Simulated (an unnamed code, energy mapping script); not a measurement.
# FeBiO3 monolayer: energy mapping under LDA+U (0.9 eV), part 3 of 3

Wanted: the magnetic order of FeBiO3 monolayer, its couplings and an estimate of its ordering temperature, by LDA+U (0.9 eV).

LDA with U = 0.9 eV on Fe d, ortho-atomic projectors; plane waves, U on orthogonalised atomic orbitals unless named otherwise, collinear spin, no spin–orbit coupling.

So far. Step 8 (Parallel start in cell C (15 atoms)): The run ends ferromagnetic. For each magnetic atom its energy differs from the parallel run of the first cell by -1.98 meV, an error that one common reference would have brought in. Step 9 (Order 6: uncompensated ++−, cell C of 15 atoms): The run ends ferrimagnetic, 32.21 meV a magnetic atom below the parallel order of its cell (energies taken at zero occupation width, not the printed F).

## 10. Order 7: parallel, cell D of 15 atoms

The parallel order again, as the reference for this cell.

This run holds the same structure in another cell (a 3.751 → 5.305 Å, γ 90.0 → 45.0°).

input.yaml

```yaml
crystal:
  lattice:
    - [3.751415, 3.751415, 0.0]
    - [0.0, 11.254245, 0.0]
    - [0.0, 0.0, 18.940944]
  atoms:
    - { symbol: Fe, position: [0.0, 0.0, 0.506095], spin: 4.0 }
    - { symbol: Fe, position: [0.0, 0.333333333, 0.506095], spin: 4.0 }
    - { symbol: Fe, position: [0.0, 0.666666667, 0.506095], spin: 4.0 }
    - { symbol: Bi, position: [0.5, 0.0, 0.395968] }
    - { symbol: Bi, position: [0.5, 0.333333333, 0.395968] }
    - { symbol: Bi, position: [0.5, 0.666666667, 0.395968] }
    - { symbol: O, position: [0.0, 0.0, 0.604032] }
    - { symbol: O, position: [0.0, 0.333333333, 0.604032] }
    - { symbol: O, position: [0.0, 0.666666667, 0.604032] }
    - { symbol: O, position: [0.5, 0.833333333, 0.468545] }
    - { symbol: O, position: [0.5, 0.166666667, 0.468545] }
    - { symbol: O, position: [0.5, 0.5, 0.468545] }
    - { symbol: O, position: [0.0, 0.166666667, 0.468545] }
    - { symbol: O, position: [0.0, 0.5, 0.468545] }
    - { symbol: O, position: [0.0, 0.833333333, 0.468545] }
magnetization:
  spin_polarized: true
kpoints:
  mp_grid: { grid: [12, 8, 1] }
hamiltonian:
  xc: lda
  hubbard:
    sites:
      - { species: Fe, l: d, u_eff: 0.9 }
      - { site: 0, l: d, u_eff: 0.9, starting_ns: [{ spin: up, occupation_matrix: fe1_major }, { spin: down, occupation_matrix: fe1_minor }] }
      - { site: 1, l: d, u_eff: 0.9, starting_ns: [{ spin: up, occupation_matrix: fe1_major }, { spin: down, occupation_matrix: fe1_minor }] }
      - { site: 2, l: d, u_eff: 0.9, starting_ns: [{ spin: up, occupation_matrix: fe1_major }, { spin: down, occupation_matrix: fe1_minor }] }
    projectors: ortho-atomic
    occupation_matrices:
      fe1_major:
        matrix:
          - [0.911, 0.0, 0.0, 0.0, 0.0]
          - [0.0, 0.962, 0.0, 0.0, 0.0]
          - [0.0, 0.0, 0.962, 0.0, 0.0]
          - [0.0, 0.0, 0.0, 0.89, 0.0]
          - [0.0, 0.0, 0.0, 0.0, 0.992]
      fe1_minor:
        matrix:
          - [0.383, 0.0, 0.0, 0.0, 0.0]
          - [0.0, 0.427, 0.0, 0.0, 0.0]
          - [0.0, 0.0, 0.427, 0.0, 0.0]
          - [0.0, 0.0, 0.0, 0.279, 0.0]
          - [0.0, 0.0, 0.0, 0.0, 0.078]
scf:
  occupations: { method: fermi_dirac, width: 0.05 }
output:
  eigenvalues: true
```

The run is started by

```sh
$ dft run input.yaml --threads 4 --pin off --max-ram 8192MiB --backend cpu --events-out ev --progress --plain --runs-dir out
```

Numbers of over 12 decimals in the logs are rounded to 6 here.

Log:

```text
[...]
Crystal: 15 atoms, lattice volume = 799.674 Å³
Basis set: ecut = 420 eV, 15581 PW (Γ)
Bands: 96, of which v1, the nominal top of the filled ones, is band 74 counted from 1 (73 counted from 0)
Symmetry: 12 space group operations
[...]
k-points: 33 of 96
[...]
Starting moments: Σ|m| = 12 μB on 3 of 15 sites
[...]
k-point 1 ↑: bands = [... 70 lower, -2.7029, -2.5744, -2.4551, -2.3828, -2.2489, -2.2437, -2.0456, -1.9133, ... 18 higher]
  k-point 2 ↑: bands = [... 70 lower, -2.7649, -2.5254, -2.4732, -2.3264, -2.3208, -2.0837, -1.9551, -1.9479, ... 18 higher]
  k-point 32 ↓: bands = [... 70 lower, -1.0934, -0.8542, -0.8139, -0.4884, -0.4884, -0.2347, -0.1457, -0.1157, ... 18 higher]
Occupation matrices written to <dir>
[key lines of the parts left out:]
SCF converged after 38 iterations
Magnetization: 12.1595 μB (79.5798 up, 67.4202 down)
Free energy (F): -54495.246829 eV
Fermi energy:    -1.850325 eV
```

It took 7.2 min on 4 threads of Arm Neoverse V2, shared host; peak memory 4.5 GiB.

The run ends ferromagnetic. For each magnetic atom its energy differs from the parallel run of the first cell by -2.55 meV, an error that one common reference would have brought in.

## 11. Uncompensated ++− start in cell D (15 atoms)

This order reverses 2.67 of the 4 neighbours at 3.75 Å and 1.33 of the 4 neighbours at 5.30 Å, counted for an average magnetic atom.

Edit input.yaml of step 10 so:

```diff
@@ -8,3 +8,3 @@
     - { symbol: Fe, position: [0.0, 0.333333333, 0.506095], spin: 4.0 }
-    - { symbol: Fe, position: [0.0, 0.666666667, 0.506095], spin: 4.0 }
+    - { symbol: Fe, position: [0.0, 0.666666667, 0.506095], spin: -4.0 }
     - { symbol: Bi, position: [0.5, 0.0, 0.395968] }
@@ -32,3 +32,3 @@
       - { site: 1, l: d, u_eff: 0.9, starting_ns: [{ spin: up, occupation_matrix: fe1_major }, { spin: down, occupation_matrix: fe1_minor }] }
-      - { site: 2, l: d, u_eff: 0.9, starting_ns: [{ spin: up, occupation_matrix: fe1_major }, { spin: down, occupation_matrix: fe1_minor }] }
+      - { site: 2, l: d, u_eff: 0.9, starting_ns: [{ spin: up, occupation_matrix: fe1_minor }, { spin: down, occupation_matrix: fe1_major }] }
     projectors: ortho-atomic
```

Log:

```text
[...]
Crystal: 15 atoms, lattice volume = 799.674 Å³
Basis set: ecut = 420 eV, 15581 PW (Γ)
Bands: 96, of which v1, the nominal top of the filled ones, is band 74 counted from 1 (73 counted from 0)
Symmetry: 4 space group operations
[...]
k-points: 33 of 96
[...]
Starting moments: Σ|m| = 12 μB on 3 of 15 sites
[...]
k-point 1 ↑: bands = [... 70 lower, -2.2331, -2.2304, -2.1801, -2.1000, -2.0484, -1.8285, -1.6178, -1.5022, ... 18 higher]
  k-point 2 ↑: bands = [... 70 lower, -2.2249, -2.1801, -2.1717, -2.0815, -1.9978, -1.8119, -1.5558, -1.3972, ... 18 higher]
  k-point 32 ↓: bands = [... 70 lower, -2.1421, -1.8049, -1.6914, -1.6254, -0.9845, -0.8371, -0.5541, -0.2450, ... 18 higher]
Occupation matrices written to <dir>
[key lines of the parts left out:]
SCF converged after 52 iterations
Magnetization: 4.1423 μB (75.5712 up, 71.4288 down)
Free energy (F): -54495.361188 eV
Fermi energy:    -1.835129 eV
```

Wall time 8.7 min (4 threads); peak memory 4.6 GiB; 34 min of CPU time.

The run ends ferrimagnetic, 46.29 meV a magnetic atom below the parallel order of its cell (energies taken at zero occupation width, not the printed F).

## 12. Mapping onto a Heisenberg model

Each energy difference is a sum of couplings weighted by the pairs that the order reverses. A few near shells are fitted to the differences by least squares. Energies are those extrapolated to zero occupation width, not the free energies F.

The orders side by side; each is measured from the parallel order in the same cell and on the same mesh:

```
                      order  atoms  energy (meV a magnetic atom)  moments (μB)  moments kept as typed  opposed neighbours at 3.75, 5.30 Å
         parallel in cell A     10                          0.00          2.87                    yes                                0, 0
   compensated +− in cell A     10                        -32.53          2.89                    yes                                2, 4
         parallel in cell B     10                          0.00          2.88                    yes                                0, 0
   compensated +− in cell B     10                        -53.28          2.87                    yes                                4, 0
         parallel in cell C     15                          0.00          2.88                    yes                                0, 0
uncompensated ++− in cell C     15                        -32.21  2.86 to 2.90                    yes                          1.33, 2.67
         parallel in cell D     15                          0.00          2.88                    yes                                0, 0
uncompensated ++− in cell D     15                        -46.29  2.84 to 2.87                    yes                          2.67, 1.33
```

The Heisenberg fit (each pair counts twice, positive J is ferromagnetic):

```
 pair  distance (Å)  neighbours  J (meV)
Fe–Fe          3.75           4    -7.00
Fe–Fe          5.30           4    -1.33
```

Adding the shell at 7.50 Å gives -6.5, -1.0 and -2.0 meV.

Limits of this fit: it misses the energies by up to 6.4 meV, so no temperature is drawn.

## 13. What came out

| Property | Result |
| --- | --- |
| lowest order tried | compensated +− in cell B |
| largest fitted value, Fe–Fe at 3.75 Å | -7.00 meV |

**Reading.** Of the orders tried, FeBiO3 monolayer prefers the order “compensated +− in cell B” under LDA+U (0.9 eV), with 4 of 4 neighbours at 3.75 Å and 0 of 4 neighbours at 5.30 Å opposed. The largest fitted coupling is the Fe–Fe pair at 3.75 Å, antiferromagnetic at -7.0 meV, across a ligand at about 138°. The orders also reverse pairs at 7.50 Å, which are not fitted, so the fitted values hold their part too. With 4 differences for 2 couplings the fit misses by 6.4 meV at most, which is not small: farther shells, terms beyond the Heisenberg form or the mesh can cause that. In the fitted orders moments change by up to 1.2 % against the parallel run of the same cell, so their size stays put. Every order is gapless on its mesh at this level. In a metal exchange reaches farther, and a short model of fixed moments is less apt; where the compound is in fact an insulator, these couplings come from a wrongly metallic state.

[Logs and program files are shortened in this print: banners, set-up blocks, solver, clock and traceback lines can be left out without a mark of their own.]

[Logs are printed without paths, hosts, clocks, repeated set-up lines and the standing remarks that a program may print on its own settings, such as how far it seeks lower states.]

[Hosts, paths, dates, database ids (printed as entryN), source tags and the programs' standing remarks are cut or masked in the printed files.]

[Where a cell is said to come from a database of computed structures, the database is the Materials Project.]
